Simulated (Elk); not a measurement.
# Magnetic state of BaMn2P2 from several starts, part 2 of 2

Does BaMn2P2 prefer parallel or opposed moments, or none?

Elk 11.2.3 (patched build); PBE; all-electron APW+lo, Dirac cores, scalar-relativistic bands.

So far. Step 2 (Run 1 (ferro ++)): After 24 cycles the largest moment stands at 2.22 μB.

**3. Start 2: antiferro +-**

Another pattern of signs weighs the neighbour shells otherwise.

Contents of elk.in:

```
tasks
  0

xctype
  20

rgkmax
  7.0

nempty
  8

swidth
  0.001837

reducebf
  0.5

epsengy
  1e-05

maxscl
  100

lmaxi
  3

spinpol
  .true.

sppath
  './'

avec
  -3.81441218256 3.81441218256 12.34085645687
  3.81441218256 -3.81441218256 12.34085645687
  3.81441218256 3.81441218256 -12.34085645687

atoms
  3
  'Ba.in'
  1
  0.0000000000 0.0000000000 0.0000000000   0.000000 0.000000 0.000000
  'Mn.in'
  2
  0.7500000000 0.2500000000 0.5000000000   0.000000 0.000000 -0.175000
  0.2500000000 0.7500000000 0.5000000000   0.000000 0.000000 0.175000
  'P.in'
  2
  0.3570000000 0.3570000000 0.0000000000   0.000000 0.000000 0.000000
  0.6430000000 0.6430000000 0.0000000000   0.000000 0.000000 0.000000

ngridk
  16 16 16
```

On the command line:

```bash
$ OMP_NUM_THREADS=16 elk
```

Numbers of over 12 decimals in the logs are rounded to 6 here.

Log:

```text
Warning(init1): few empty states an atom for a second variation :    8.000000000
 they are its basis, with spin, DFT+U, afieldc (12 by default), in Hartree-Fock and RDMFT; 30 and more for pressures
Warning(gndstate): core states of species 3 leak from the muffin-tin :   0.3209798411E-03

--- INFO.OUT ---
┌─────────────────────────┐
│ Elk code version 11.2.3 │
└─────────────────────────┘

All units are atomic (Hartree, Bohr, etc.)

┌─────────────────────────────────────────────────┐
│ Ground-state run starting from atomic densities │
└─────────────────────────────────────────────────┘

Lattice vectors :
  -3.814412183       3.814412183       12.34085646
   3.814412183      -3.814412183       12.34085646
   3.814412183       3.814412183      -12.34085646

Species : 1 (Ba)
 parameters loaded from : Ba.in
 name : barium
 nuclear charge    :   -56.00000000
 electronic charge :    56.00000000
 atomic mass :    250331.8071
 muffin-tin radius :    2.800000000
 number of radial points in muffin-tin :   1393
 inner part over the whole radius :   0.9950032293E-02
 number on inner part of muffin-tin    :    996
 approximate nuclear radius :   0.9171481901E-04
 number of mesh points to nuclear radius :    504
 atomic positions (lattice), magnetic fields (Cartesian) :
  1 :   0.00000000  0.00000000  0.00000000    0.00000000  0.00000000  0.00000000

Species : 2 (Mn)
 parameters loaded from : Mn.in
 name : manganese
 nuclear charge    :   -25.00000000
 electronic charge :    25.00000000
 atomic mass :    100145.9370
 muffin-tin radius :    2.394485835
 number of radial points in muffin-tin :    993
 inner part over the whole radius :   0.9960488232E-02
 number on inner part of muffin-tin    :    700
 approximate nuclear radius :   0.7074591925E-04
 number of mesh points to nuclear radius :    330
 atomic positions (lattice), magnetic fields (Cartesian) :
  1 :  -0.25000000  0.25000000  0.50000000    0.00000000  0.00000000 -0.17500000
  2 :   0.25000000 -0.25000000  0.50000000    0.00000000  0.00000000  0.17500000

Species : 3 (P)
 parameters loaded from : P.in
 name : phosphorus
 nuclear charge    :   -15.00000000
 electronic charge :    15.00000000
 atomic mass :    56461.71230
 muffin-tin radius :    2.194945349
 number of radial points in muffin-tin :    793
 inner part over the whole radius :   0.9994275436E-02
 number on inner part of muffin-tin    :    554
 approximate nuclear radius :   0.6081821256E-04
 number of mesh points to nuclear radius :    248
 atomic positions (lattice), magnetic fields (Cartesian) :
  1 :   0.35700000  0.35700000  0.00000000    0.00000000  0.00000000  0.00000000
  2 :  -0.35700000 -0.35700000  0.00000000    0.00000000  0.00000000  0.00000000

Total number of atoms per unit cell :    5
Total muffin-tin volume :    295.5585986
 ratio of muffin-tin to unit cell volume :   0.4115125315

Spin treatment :
 spin-polarised
 global magnetic field (Cartesian) :    0.000000000       0.000000000       0.000000000
 collinear magnetisation in z-direction

Number of Bravais lattice symmetries :   16
Number of crystal symmetries         :   16
Crystal has inversion symmetry
Real symmetric eigensolver will be used

k-point grid :     16    16    16
k-point offset :    0.000000000       0.000000000       0.000000000
k-point set is reduced with full crystal symmetry group
Total number of k-points :      349

Muffin-tin radius times maximum |G+k| :    7.000000000
 using average radius
Maximum |G+k| for APW functions       :    2.921813351
Maximum (1/2)|G+k|²                   :    4.268496629
Maximum |G| for potential and density :    12.00000000
Constant for pseudocharge density :    8
 order of it for each species :   15  15  15
 order of it for pair densities of each species (exact exchange by exxq0 0: 15) :   13  10   7
Radial integration step length :    1

G-vector grid sizes :     54    54    54
Number of G-vectors :    20955

Maximum angular momentum used for
 APW functions            :    8
 outer part of muffin-tin :    6
 inner part of muffin-tin :    3

Number of empty states         :     40
Total number of valence states :    142
Total number of core states    :     76

Third-order local-orbitals added for an l without core states : T
Total number of local-orbitals :     74

Exchange-correlation functional :     20     0     0
 Perdew-Burke-Ernzerhof, Phys. Rev. Lett. 77, 3865 (1996)
 gradient requirement :    1
 generalised gradient approximation (GGA)

Smearing type :    3
 Fermi-Dirac
Smearing width :   0.1837000000E-02
Effective electronic temperature (K) :    580.0787206

Mixing type :    3
 Broyden mixing, J. Phys. A: Math. Gen. 17, L317 (1984)

Kohn-Sham potential initialised from atomic data

┌──────────────────────────────┐
│ Self-consistent loop started │
└──────────────────────────────┘

┌─────────────────┐
│ Loop number : 1 │
└─────────────────┘

Energies :
 Fermi                       :     0.128247
 sum of occupied eigenvalues :     -6749.0030788918
 electron kinetic            :      11720.201130019
 core electron kinetic       :      11201.220504847
 Coulomb                     :     -22512.808607753
 Coulomb potential           :     -18000.293056952
 nuclear-nuclear             :     -1174.3519045120
 electron-nuclear            :     -24700.705710589
 Hartree                     :      3362.2490073483
 Madelung                    :     -13512.662079276
 xc potential                :     -468.64470302857
 xc effective B-field        :    -0.307713
 external B-field            :      0.000000
 exchange                    :     -343.04644259066
 correlation                 :     -6.504941
 electron entropic           :    -0.50604201404575E-03
 total energy                :     -11142.159367322
 (external B-field energy excluded from total)

Density of states at Fermi energy :    39.85062774
 (states/Hartree/unit cell)

Estimated indirect band gap :   0.3440874695E-03
 from k-point 293 to k-point 334
Estimated direct band gap   :   0.4432270714E-02
 at k-point 293

Charges :
 core                        :    76.00000000
 valence                     :    60.00000000
 interstitial                :    7.818603573
 muffin-tins (core leakage)
  species : 1 (Ba)
   atom 1                    :    53.50886104     (  0.5121695693E-05)
  species : 2 (Mn)
   atom 1                    :    23.94588652     ( -0.2245446211E-06)
   atom 2                    :    23.94588652     ( -0.2245446211E-06)
  species : 3 (P)
   atom 1                    :    13.39038118     (  0.3233913646E-03)
   atom 2                    :    13.39038118     (  0.3233913646E-03)
 total in muffin-tins        :    128.1813964
 total calculated charge     :    135.9991442
 total charge                :    136.0000000
 error                       :   0.8557829013E-03

Moments :
 interstitial                :  -0.6355352858E-17
 muffin-tins
  species : 1 (Ba)
   atom 1                    :   0.1181647356E-21
  species : 2 (Mn)
   atom 1                    :    2.874236235
   atom 2                    :   -2.874236235
  species : 3 (P)
   atom 1                    :  -0.9771344531E-21
   atom 2                    :   0.9771344531E-21
 total in muffin-tins        :    0.000000000
 total moment                :  -0.6355352858E-17

[... earlier loops left out ...]

┌──────────────────┐
│ Loop number : 19 │
└──────────────────┘

Energies :
 Fermi                       :     0.263077
 sum of occupied eigenvalues :     -6734.6607085784
 electron kinetic            :      11720.862379703
 core electron kinetic       :      11200.626379152
 Coulomb                     :     -22512.377758548
 Coulomb potential           :     -18000.638974800
 nuclear-nuclear             :     -1174.3519045120
 electron-nuclear            :     -24699.291269654
 Hartree                     :      3361.2654156184
 Madelung                    :     -13512.058271148
 xc potential                :     -454.44951484847
 xc effective B-field        :    -0.434598
 external B-field            :      0.000000
 exchange                    :     -342.99792998925
 correlation                 :     -6.497840
 electron entropic           :    -0.93432485549722E-04
 total energy                :     -11141.011242567
 (external B-field energy excluded from total)

Density of states at Fermi energy :    5.921521657
 (states/Hartree/unit cell)

Estimated indirect band gap :   0.3936120779E-02
 from k-point 1 to k-point 319
Estimated direct band gap   :   0.8263569692E-02
 at k-point 319

Charges :
 core                        :    76.00000000
 valence                     :    60.00000000
 interstitial                :    8.040548308
 muffin-tins (core leakage)
  species : 1 (Ba)
   atom 1                    :    53.68174849     (  0.5042953831E-05)
  species : 2 (Mn)
   atom 1                    :    23.77568656     ( -0.2245447224E-06)
   atom 2                    :    23.77568656     ( -0.2245447224E-06)
  species : 3 (P)
   atom 1                    :    13.36316505     (  0.3209798411E-03)
   atom 2                    :    13.36316505     (  0.3209798411E-03)
 total in muffin-tins        :    127.9594517
 total calculated charge     :    135.9991512
 total charge                :    136.0000000
 error                       :   0.8488339210E-03

Moments :
 interstitial                :  -0.1781218093E-16
 muffin-tins
  species : 1 (Ba)
   atom 1                    :  -0.4255249811E-22
  species : 2 (Mn)
   atom 1                    :    3.410500924
   atom 2                    :   -3.410500924
  species : 3 (P)
   atom 1                    :   0.6348881030E-20
   atom 2                    :  -0.6348881030E-20
 total in muffin-tins        :    0.000000000
 total moment                :  -0.1781218093E-16

┌──────────────────────────────┐
│ Self-consistent loop stopped │
└──────────────────────────────┘

Warning : core states of species 3 leak from the muffin-tin :   0.3209798411E-03

Wrote STATE.OUT
```

Run time: 10 min. Hardware: 16 threads of Arm Neoverse V1, shared host; peak memory 2 GiB; 2.4 h of CPU time.

Spin moment in the muffin-tin sphere by atom:

```tsv
atom	spin moment in the muffin-tin sphere (μB)
Ba1	0.00
Mn2	3.41
Mn3	-3.41
P4	0.00
P5	0.00
```

Numbers from this step:

| Property | Result |
| --- | --- |
| density of states at the Fermi level | 0.2176 states/eV/cell |
| moment between the spheres | 0 μB |
| magnetization | 0 μB |
| final state | antiferromagnetic |

It lies 351 meV a seeded atom under the first start, and its largest moment is 3.41 μB against 2.22 μB.

**4. Run 3 (no spin polarisation)**

A run without seeds gives the energy of the state without moments.

elk.in: that of step 3 with these lines changed.

```diff
@@ -15,5 +15,2 @@
 
-reducebf
-  0.5
-
 epsengy
@@ -26,5 +23,2 @@
   3
-
-spinpol
-  .true.
 
@@ -45,4 +39,4 @@
   2
-  0.7500000000 0.2500000000 0.5000000000   0.000000 0.000000 -0.175000
-  0.2500000000 0.7500000000 0.5000000000   0.000000 0.000000 0.175000
+  0.7500000000 0.2500000000 0.5000000000   0.000000 0.000000 0.000000
+  0.2500000000 0.7500000000 0.5000000000   0.000000 0.000000 0.000000
   'P.in'
```

On the command line:

```bash
$ OMP_NUM_THREADS=16 elk
```

Log:

```text
Warning(gndstate): core states of species 3 leak from the muffin-tin :   0.3167620670E-03

--- INFO.OUT ---
┌─────────────────────────┐
│ Elk code version 11.2.3 │
└─────────────────────────┘

All units are atomic (Hartree, Bohr, etc.)

┌─────────────────────────────────────────────────┐
│ Ground-state run starting from atomic densities │
└─────────────────────────────────────────────────┘

Lattice vectors :
  -3.814412183       3.814412183       12.34085646
   3.814412183      -3.814412183       12.34085646
[...]
atom 2                    :    23.82086690     ( -0.2245445696E-06)
  species : 3 (P)
   atom 1                    :    13.30170895     (  0.3167620670E-03)
   atom 2                    :    13.30170895     (  0.3167620670E-03)
 total in muffin-tins        :    127.9282824
 total calculated charge     :    135.9991758
 total charge                :    136.0000000
 error                       :   0.8242087755E-03

┌──────────────────────────────┐
│ Self-consistent loop stopped │
└──────────────────────────────┘

Warning : core states of species 3 leak from the muffin-tin :   0.3167620670E-03

Wrote STATE.OUT

[key lines of the parts left out:]
total energy                :     -11140.958771598
```

Run time: 79 s. Hardware: 16 threads; peak memory 0.7 GiB.

Numbers from this step:

```yaml
density_of_states_at_the_fermi_level: 8.788 states/eV/cell
final_state: non-magnetic (no spin polarisation)
```

It lies 363 meV a seeded atom over the first start.

**5. Ranking**

These are free energies at a smearing of 0.05 eV, so its entropy term is in the differences. They are divided by the number of seeded atoms, so that cells of unlike size compare.

Orders:

```tsv
start	final state	typed order kept	energy over the lowest (meV a seeded atom)	largest sphere moment (μB)	net moment (μB a primitive cell)	DOS at the Fermi level (states/eV a primitive cell)	mesh matched	CPU time (s)
ferro ++	ferromagnetic	yes	351.2	2.22	4.304	4.212	yes	11124
antiferro +-	antiferromagnetic	yes	0	3.41	0	0.2176	yes	8719
no spin polarisation	non-magnetic	-	713.9	0	0	8.788	yes	1179
```

**6. Summary of results**

| Item | Value |
| --- | --- |
| lowest state found | antiferromagnetic (typed antiferro +-) |
| largest site moment | 3.41 μB |
| next state | ferromagnetic, 351 meV a seeded atom higher |
| energy gained by spin polarisation | 714 meV a seeded atom |

What this shows: The lowest state found is antiferromagnetic, reached from the start antiferro +-, with moments up to 3.41 μB. The next state costs 351 meV a seeded atom. Only 3 starts are shown; other collinear patterns, canted and longer-period orders are not. Computed site moments are spin alone, inside the muffin-tin sphere; measured ones also hold the orbital part and what lies outside the sphere, and fluctuations can lower them.

Calculation against experiment:

| quantity | measured | PBE |
| --- | --- | --- |
| moment (Mn) (μB) | 4.2 | 3.41 (-18.8 %) |

Measured values from arxiv:0907.4094 (2009).

**Verdict.** The moment is off by -18.8 %. No cell relaxation is part of this session.

[Logs and program files are shortened in this print: banners, set-up blocks, solver, clock and traceback lines can be left out without a mark of their own.]

[Logs are printed without paths, hosts, clocks, repeated set-up lines and the standing remarks that a program may print on its own settings, such as how far it seeks lower states.]

[Hosts, paths, dates, database ids (printed as entryN), source tags and the programs' standing remarks are cut or masked in the printed files.]

[Where a cell is said to come from a database of computed structures, the database is the Materials Project.]
